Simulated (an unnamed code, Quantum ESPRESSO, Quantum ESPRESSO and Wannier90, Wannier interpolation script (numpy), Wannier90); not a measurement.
# Spin Hall response of Os

Aim: the intrinsic spin Hall conductivity of Os and its change with filling.

Program: Quantum ESPRESSO and Wannier90. Level of theory: PBE, plane waves, spinors with spin–orbit coupling; Wannier interpolation. Results are calculated unless marked as measured.

## (1) The starting structure

The structure is hexagonal, space group P6_3/mmc (No. 194). Conventional cell: a = 2.734 Å, b = 2.734 Å, c = 4.320 Å, α = 90.00°, β = 90.00°, γ = 120.00°. Os has 12 Os at 2.68 to 2.73 Å nearest.

The cell is taken from the Crystallography Open Database. 

## (2) SCF on spinors

Without spin–orbit coupling the spin Hall conductivity of a non-magnetic crystal vanishes, so the run uses two-component states. It also sets the energy scale for the windows of the Wannier step.

File scf.in:

```
&control
  calculation = 'scf', prefix = 'w', outdir = './tmp', pseudo_dir = './pseudo'
/
&system
  ibrav = 0, nat = 2, ntyp = 1
  ecutwfc = 63
  occupations = 'smearing', smearing = 'fd', degauss = 0.003675
  nbnd = 55
  noncolin = .true., lspinorb = .true.
/
&electrons
  conv_thr = 1e-09, mixing_beta = 0.1, mixing_mode = 'local-TF', electron_maxstep = 100
/
CELL_PARAMETERS angstrom
 2.73410000 0.00000000 0.00000000
 -1.36705000 2.36780006 0.00000000
 0.00000000 0.00000000 4.31970000
ATOMIC_SPECIES
 Os 1.0 Os.upf
ATOMIC_POSITIONS crystal
 Os 0.33333333 0.66666667 0.25000000
 Os 0.66666667 0.33333333 0.75000000
K_POINTS automatic
 9 9 5 0 0 0
```

Started as:

```bash
OMP_NUM_THREADS=1 mpirun -n 2 pw.x -nk 2 -in scf.in > scf.out
```

Output:

```text
[excerpt: banner, timings and solver notes left out]
Program PWSCF v.7.5 starts
     bravais-lattice index     =            0
     lattice parameter (alat)  =       5.1667  a.u.
     unit-cell volume          =     188.7164 (a.u.)^3
     number of atoms/cell      =            2
     number of atomic types    =            1
     number of electrons       =        32.00
     number of Kohn-Sham states=           55
     kinetic-energy cutoff     =      63.0000  Ry
     charge density cutoff     =     252.0000  Ry
     scf convergence threshold =      1.0E-09
     mixing beta               =       0.1000
     number of iterations used =            8  local-TF  mixing
     Exchange-correlation= PBE
                           (   1   4   3   4   0   0   0)
     Non magnetic calculation with spin-orbit
     celldm(1)=   5.166700  celldm(2)=   0.000000  celldm(3)=   0.000000
     celldm(4)=   0.000000  celldm(5)=   0.000000  celldm(6)=   0.000000
     crystal axes: (cart. coord. in units of alat)
               a(1) = (   1.000000   0.000000   0.000000 )
               a(2) = (  -0.500000   0.866025   0.000000 )
               a(3) = (   0.000000   0.000000   1.579935 )
     reciprocal axes: (cart. coord. in units 2 pi/alat)
               b(1) = (  1.000000  0.577350 -0.000000 )
               b(2) = (  0.000000  1.154701  0.000000 )
               b(3) = (  0.000000 -0.000000  0.632937 )
     PseudoPot. # 1 for Os read from file:
     ./pseudo/Os.upf
     Pseudo is Norm-conserving + core correction, Zval = 16.0
     Generated using ONCVPSP code by D. R. Hamann
     atomic species   valence    mass     pseudopotential
     Os               16.00     1.00000     Os( 1.00)
     24 Sym. Ops., with inversion, found (12 have fractional translation)
   Cartesian axes
     site n.     atom                  positions (alat units)
         1        Os     tau(   1) = (  -0.0000000   0.5773503   0.3949837  )
         2        Os     tau(   2) = (   0.5000000   0.2886751   1.1849512  )
     number of k points=    36  Fermi-Dirac smearing, width (Ry)=  0.0037
                       cart. coord. in units 2pi/alat
        k(    1) = (   0.0000000   0.0000000   0.0000000), wk =   0.0024691
        k(    2) = (   0.0000000   0.0000000   0.1265875), wk =   0.0049383
        k(    3) = (   0.0000000   0.0000000   0.2531750), wk =   0.0049383
        k(    4) = (   0.0000000   0.1283001   0.0000000), wk =   0.0148148
        k(    5) = (   0.0000000   0.1283001   0.1265875), wk =   0.0296296
        k(    6) = (   0.0000000   0.1283001   0.2531750), wk =   0.0296296
        k(    7) = (   0.0000000   0.2566001   0.0000000), wk =   0.0148148
[... cut ...]
   -16.6209 -16.6209 -16.5592 -16.5592 -16.3891 -16.3891 -16.3088 -16.3088
    19.7091  19.7091  20.7224  20.7224  20.9341  20.9341  21.5971  21.5971
    22.6134  22.6134  22.8938  22.8938  24.9925  24.9925  27.5743  27.5743
    28.0475  28.0475  28.3966  28.3966  31.5818  31.5818  31.6387  31.6387
    33.3194  33.3194  39.8038  39.8038  40.3987  40.3987  41.4930  41.4930
    42.0976  42.0976  42.3200  42.3200  42.5999  42.5999  50.6664
          k = 0.3333 0.5774 0.1266 (  1599 PWs)   bands (ev):
   -60.0683 -60.0683 -60.0683 -60.0683 -28.5605 -28.5605 -28.5580 -28.5580
   -16.7186 -16.7186 -16.5484 -16.5484 -16.3846 -16.3846 -16.2179 -16.2179
    20.0423  20.0423  20.5743  20.5743  20.7859  20.7859  21.6274  21.6274
    22.6687  22.6687  22.7995  22.7995  24.8371  24.8371  27.1510  27.1510
    27.8435  27.8435  28.0365  28.0365  32.1302  32.1302  32.1914  32.1914
    34.6358  34.6358  38.6208  38.6208  38.8834  38.8834  39.7857  39.7857
    43.1705  43.1705  44.1110  44.1110  44.5272  44.5272  50.4147
          k = 0.3333 0.5774 0.2532 (  1581 PWs)   bands (ev):
   -60.0682 -60.0682 -60.0682 -60.0682 -28.5625 -28.5625 -28.5582 -28.5582
   -16.8151 -16.8151 -16.5493 -16.5493 -16.3771 -16.3771 -16.1130 -16.1130
    20.3465  20.3465  20.5317  20.5317  20.8603  20.8603  21.5229  21.5229
    22.7280  22.7280  22.7776  22.7776  24.6291  24.6291  25.5528  25.5528
    27.9172  27.9172  28.0056  28.0056  33.7056  33.7056  33.9020  33.9020
    36.2965  36.2965  36.5617  36.5617  36.7499  36.7499  38.4280  38.4280
    45.4356  45.4356  45.6477  45.6477  45.9510  45.9510  48.4682
     the Fermi energy is    26.4724 ev
!    total energy              =    -405.50168886 Ry
     estimated scf accuracy    <          1.5E-10 Ry
     smearing contrib. (-TS)   =      -0.00075708 Ry
     internal energy E=F+TS    =    -405.50093178 Ry
     The total energy is F=E-TS. E is the sum of the following terms:
     one-electron contribution =     -43.06426881 Ry
     hartree contribution      =      45.22557676 Ry
     xc contribution           =     -82.90257914 Ry
     ewald contribution        =    -324.75966059 Ry
     convergence has been achieved in  11 iterations
     XML data file, charge density, pseudopotentials, collected wavefunctions
     Called by init_run:
     Called by electrons:
     Called by c_bands:
     Called by *egterg:
     Called by h_psi:
                                        0.00s GPU  (     681 calls)
     General routines
     Parallel routines
=------------------------------------------------------------------------------=
   JOB DONE.
=------------------------------------------------------------------------------=
=------------------------------------------------------------------------------=
   JOB DONE.
=------------------------------------------------------------------------------=
```

Elapsed: 61 s, on 2 MPI ranks of Arm Neoverse V2, shared host.

Read from the output:

```yaml
fermi_energy: 26.47 eV
```

The run, held to time reversal, converged; its Fermi energy lies at 26.47 eV on this program's zero.

## (3) Reference path

A path that lies mostly off the mesh serves as the test of the interpolation.

File bands.in:

```
&control
  calculation = 'bands', prefix = 'w', outdir = './tmp', pseudo_dir = './pseudo', verbosity = 'low'
/
&system
  ibrav = 0, nat = 2, ntyp = 1
  ecutwfc = 63
  occupations = 'smearing', smearing = 'fd', degauss = 0.003675
  nbnd = 55
  noncolin = .true., lspinorb = .true.
/
&electrons
  conv_thr = 1e-09, mixing_beta = 0.1, mixing_mode = 'local-TF', electron_maxstep = 100, diago_full_acc = .true.
/
CELL_PARAMETERS angstrom
 2.73410000 0.00000000 0.00000000
 -1.36705000 2.36780006 0.00000000
 0.00000000 0.00000000 4.31970000
ATOMIC_SPECIES
 Os 1.0 Os.upf
ATOMIC_POSITIONS crystal
 Os 0.33333333 0.66666667 0.25000000
 Os 0.66666667 0.33333333 0.75000000
K_POINTS crystal_b
6
 0.00000000 0.00000000 0.00000000 10
 0.50000000 0.00000000 0.00000000 10
 0.33333333 0.33333333 0.00000000 10
 0.00000000 0.00000000 0.00000000 10
 0.00000000 0.00000000 0.50000000 10
 0.50000000 0.00000000 0.50000000 10
```

Started as:

```bash
OMP_NUM_THREADS=1 mpirun -n 2 pw.x -nk 2 -in bands.in > bands.out
```

Output:

```text
[excerpt: banner, timings and solver notes left out]
[banner, memory and clock lines left out]
     bravais-lattice index     =            0
     lattice parameter (alat)  =       5.1667  a.u.
     unit-cell volume          =     188.7164 (a.u.)^3
     number of atoms/cell      =            2
     number of atomic types    =            1
     number of electrons       =        32.00
     number of Kohn-Sham states=           55
     kinetic-energy cutoff     =      63.0000  Ry
     charge density cutoff     =     252.0000  Ry
     Exchange-correlation= PBE
[...]
-60.0757 -60.0757 -60.0757 -60.0757 -28.5425 -28.5425 -28.5425 -28.5425
   -16.7312 -16.7312 -16.7312 -16.7312 -16.1019 -16.1019 -16.1019 -16.1019
    18.7850  18.7850  18.7850  18.7850  20.8907  20.8907  20.8907  20.8907
    24.9866  24.9866  24.9866  24.9866  26.0828  26.0828  26.0828  26.0828
    28.6561  28.6561  28.6561  28.6561  29.6541  29.6541  29.6541  29.6541
    35.4009  35.4009  35.4009  35.4009  42.0758  42.0758  42.0758  42.0758
    43.1337  43.1337  43.1337  43.1337  47.0885  47.0885  47.0885
     XML data file, pseudopotentials, collected wavefunctions
                                        0.00s GPU  (     853 calls)
                                        0.00s GPU  (     853 calls)
```

Run time: 44 s. Hardware: 2 MPI ranks.

## (4) Non-self-consistent run

This interface needs every point of a uniform mesh, without symmetry, and many empty states for the outer window.

File nscf.in:

```
&control
  calculation = 'nscf', prefix = 'w', outdir = './tmp', pseudo_dir = './pseudo', verbosity = 'low'
/
&system
  ibrav = 0, nat = 2, ntyp = 1
  ecutwfc = 63
  occupations = 'smearing', smearing = 'fd', degauss = 0.003675
  nbnd = 90
  noncolin = .true., lspinorb = .true.
  nosym = .true., noinv = .true.
/
&electrons
  conv_thr = 1e-09, mixing_beta = 0.1, mixing_mode = 'local-TF', electron_maxstep = 100, diago_full_acc = .true.
/
CELL_PARAMETERS angstrom
 2.73410000 0.00000000 0.00000000
 -1.36705000 2.36780006 0.00000000
 0.00000000 0.00000000 4.31970000
ATOMIC_SPECIES
 Os 1.0 Os.upf
ATOMIC_POSITIONS crystal
 Os 0.33333333 0.66666667 0.25000000
 Os 0.66666667 0.33333333 0.75000000
K_POINTS crystal
108
 0.0000000000 0.0000000000 0.0000000000 0.00925926
 0.0000000000 0.0000000000 0.3333333333 0.00925926
 0.0000000000 0.0000000000 0.6666666667 0.00925926
 ... (the rest of the uniform mesh)
```

Started as:

```bash
OMP_NUM_THREADS=1 mpirun -n 2 pw.x -nk 2 -in nscf.in > nscf.out
```

Output:

```text
[excerpt: banner, timings and solver notes left out]
[banner, memory and clock lines left out]
     bravais-lattice index     =            0
     lattice parameter (alat)  =       5.1667  a.u.
     unit-cell volume          =     188.7164 (a.u.)^3
     number of atoms/cell      =            2
     number of atomic types    =            1
     number of electrons       =        32.00
     number of Kohn-Sham states=           90
     kinetic-energy cutoff     =      63.0000  Ry
     charge density cutoff     =     252.0000  Ry
[...]
Dense  grid:    12767 G-vectors     FFT dimensions: (  27,  27,  45)
     The potential is recalculated from file :
     ./tmp/w.save/charge-density
     Starting wfcs are   40 randomized atomic wfcs +   50 random wfcs
     Band Structure Calculation
     End of band structure calculation
     Number of k-points >= 100: set verbosity='high' to print the bands.
     the Fermi energy is    26.3813 ev
     (compare with:    26.4724 eV, computed in scf)
     XML data file, pseudopotentials, collected wavefunctions
                                        0.00s GPU  (    1895 calls)
                                        0.00s GPU  (    1895 calls)
```

Run time: 3.3 min. Hardware: 2 MPI ranks; 6.5 min of CPU time.

## (5) The interface to Wannier90

Overlaps between neighbouring points give spreads and the position operator; the spin matrices serve the spin current.

File pw2wan.in:

```
&inputpp
  outdir = './tmp', prefix = 'w', seedname = 'w'
  write_mmn = .true., write_amn = .true., write_spn = .true., spn_formatted = .true.
/
```

Started as:

```bash
OMP_NUM_THREADS=1 mpirun -n 2 pw2wannier90.x -in pw2wan.in > pw2wannier90.out
```

Output:

```text
[excerpt: banner, timings and solver notes left out]
[banner, memory and clock lines left out]
     Reading nscf_save data
     ./tmp/w.save/
     IMPORTANT: XC functional enforced from input :
     Exchange-correlation= PBE
                           (   1   4   3   4   0   0   0)
     Any further DFT definition will be discarded
     Please, verify this is what you really want
     Reading collected, re-writing distributed wavefunctions
      Spin CASE ( non-collinear )
  Wannier mode is: standalone
  -----------------
  *** Reading nnkp
  -----------------
[...]
-0.000005    0.577353    0.394984  1  1  1    1.000000
[... cut ...]
  *** Compute  A projections
  Number of local k points =      108
  AMN calculated
  ---------------
  *** Compute  M
  ---------------
  Number of local k points =      108
  MMN calculated
  ------------------
  *** Compute  Spin
  ------------------
  Number of local k points =      108
  SPIN calculated
  *** Orbital terms are not computed
  *** SHC terms are not computed
  ----------------
  *** Write bands
  ----------------
  *** Plot info is not printed
  *** Parity info is not printed
  ------------
  *** Stop pp
  ------------
     Internal routines:
     Internal routines:
```

Elapsed: 48 s, on 2 MPI ranks; 96 s of CPU time.

## (6) Wannier90

The subspace is chosen for smoothness across the zone with the frozen states kept; with no localisation steps the functions are the projections of the trial orbitals on that subspace.

File w.win:

```
num_wann = 36
num_bands = 74
exclude_bands = 1-16
dis_win_max = 70.27
dis_froz_max = 29.47
dis_num_iter = 100
dis_conv_tol = 1e-7
dis_mix_ratio = 0.8
num_iter = 0
conv_tol = 1e-6
conv_window = 4
num_print_cycles = 50
guiding_centres = true
spinors = true
spn_formatted = true
write_u_matrices = true
begin projections
f=0.333333,0.666667,0.250000:s;p;d
f=0.666667,0.333333,0.750000:s;p;d
end projections
begin unit_cell_cart
ang
 2.73410000 0.00000000 0.00000000
 -1.36705000 2.36780006 0.00000000
 0.00000000 0.00000000 4.31970000
end unit_cell_cart
begin atoms_frac
Os 0.33333333 0.66666667 0.25000000
Os 0.66666667 0.33333333 0.75000000
end atoms_frac
mp_grid = 6 6 3
begin kpoints
 0.0000000000 0.0000000000 0.0000000000
 0.0000000000 0.0000000000 0.3333333333
 0.0000000000 0.0000000000 0.6666666667
 ... (the rest of the uniform mesh)
end kpoints
```

Started as:

```bash
OMP_NUM_THREADS=1 mpirun -n 2 wannier90.x w > wannier90.out
```

Output:

```text
[excerpt: banners, tables of k-points and intermediate centres left out]
                                    SYSTEM
                                    ------
                              Lattice Vectors (Ang)
                    a_1     2.734100   0.000000   0.000000
                    a_2    -1.367050   2.367800   0.000000
                    a_3     0.000000   0.000000   4.319700
                   Unit Cell Volume:      27.96488  (Ang^3)
                        Reciprocal-Space Vectors (Ang^-1)
                    b_1     2.298082   1.326798  -0.000000
                    b_2     0.000000   2.653596   0.000000
                    b_3     0.000000  -0.000000   1.454542
 *----------------------------------------------------------------------------*
 |   Site       Fractional Coordinate          Cartesian Coordinate (Ang)     |
 +----------------------------------------------------------------------------+
 | os   1   0.33333   0.66667   0.25000   |   -0.00000   1.57853   1.07993    |
 | os   2   0.66667   0.33333   0.75000   |    1.36705   0.78927   3.23977    |
 *----------------------------------------------------------------------------*
                                ------------
                                K-POINT GRID
[... cut ...]
  WF centre and spread   18  (  0.000006,  1.576146,  1.079925 )     0.91306181
  WF centre and spread   19  (  1.367043,  0.789271,  3.239775 )     1.99331275
  WF centre and spread   20  (  1.367043,  0.789271,  3.239775 )     1.99331275
  WF centre and spread   21  (  1.367057,  0.789263,  3.239775 )     2.17103276
  WF centre and spread   22  (  1.367057,  0.789263,  3.239775 )     2.17103276
  WF centre and spread   23  (  1.367063,  0.755520,  3.239775 )     2.17195883
  WF centre and spread   24  (  1.367063,  0.755520,  3.239775 )     2.17195883
  WF centre and spread   25  (  1.367056,  0.825292,  3.239775 )     2.17222601
  WF centre and spread   26  (  1.367056,  0.825292,  3.239775 )     2.17222601
  WF centre and spread   27  (  1.367050,  0.789267,  3.239775 )     0.89330028
  WF centre and spread   28  (  1.367050,  0.789267,  3.239775 )     0.89330028
  WF centre and spread   29  (  1.367044,  0.765293,  3.239775 )     0.91343991
  WF centre and spread   30  (  1.367044,  0.765293,  3.239775 )     0.91343991
  WF centre and spread   31  (  1.367051,  0.813578,  3.239775 )     0.91344254
  WF centre and spread   32  (  1.367051,  0.813578,  3.239775 )     0.91344254
  WF centre and spread   33  (  1.367047,  0.786880,  3.239775 )     0.91306227
  WF centre and spread   34  (  1.367047,  0.786880,  3.239775 )     0.91306227
  WF centre and spread   35  (  1.367044,  0.791654,  3.239775 )     0.91306180
  WF centre and spread   36  (  1.367044,  0.791654,  3.239775 )     0.91306180
  Sum of centres and spreads ( 24.606900, 42.620401, 77.754600 )    52.21934875
         Spreads (Ang^2)       Omega I      =    30.467482411
        ================       Omega D      =     0.039312644
                               Omega OD     =    21.712553670
    Final Spread (Ang^2)       Omega Total  =    52.219348724
 Writing checkpoint file w.chk... done
 *---------------------------------------------------------------------------*
 |                               PLOTTING                                    |
 *---------------------------------------------------------------------------*
 *===========================================================================*
 *===========================================================================*
 All done: wannier90 exiting
```

Wannier90's subspace iteration was stopped at its cap, which is common practice; the check of the interpolation is the first test of the model.

Numbers from this step:

- gauge-invariant spread: 30.47 Å²
- diagonal spread: 0.03931 Å²
- off-diagonal spread: 21.71 Å²
- total spread: 52.22 Å²

(Continued in part 2 of 3.)

[Logs and program files are shortened in this print: banners, set-up blocks, solver, clock and traceback lines can be left out without a mark of their own.]

[Logs are printed without paths, hosts, clocks, repeated set-up lines and the standing remarks that a program may print on its own settings, such as how far it seeks lower states.]

[Hosts, paths, dates, database ids (printed as entryN), source tags and the programs' standing remarks are cut or masked in the printed files.]

[Where a cell is said to come from a database of computed structures, the database is the Materials Project.]

[Lattice constants of own cells that a recipe calls measured were typed without a cited source.]
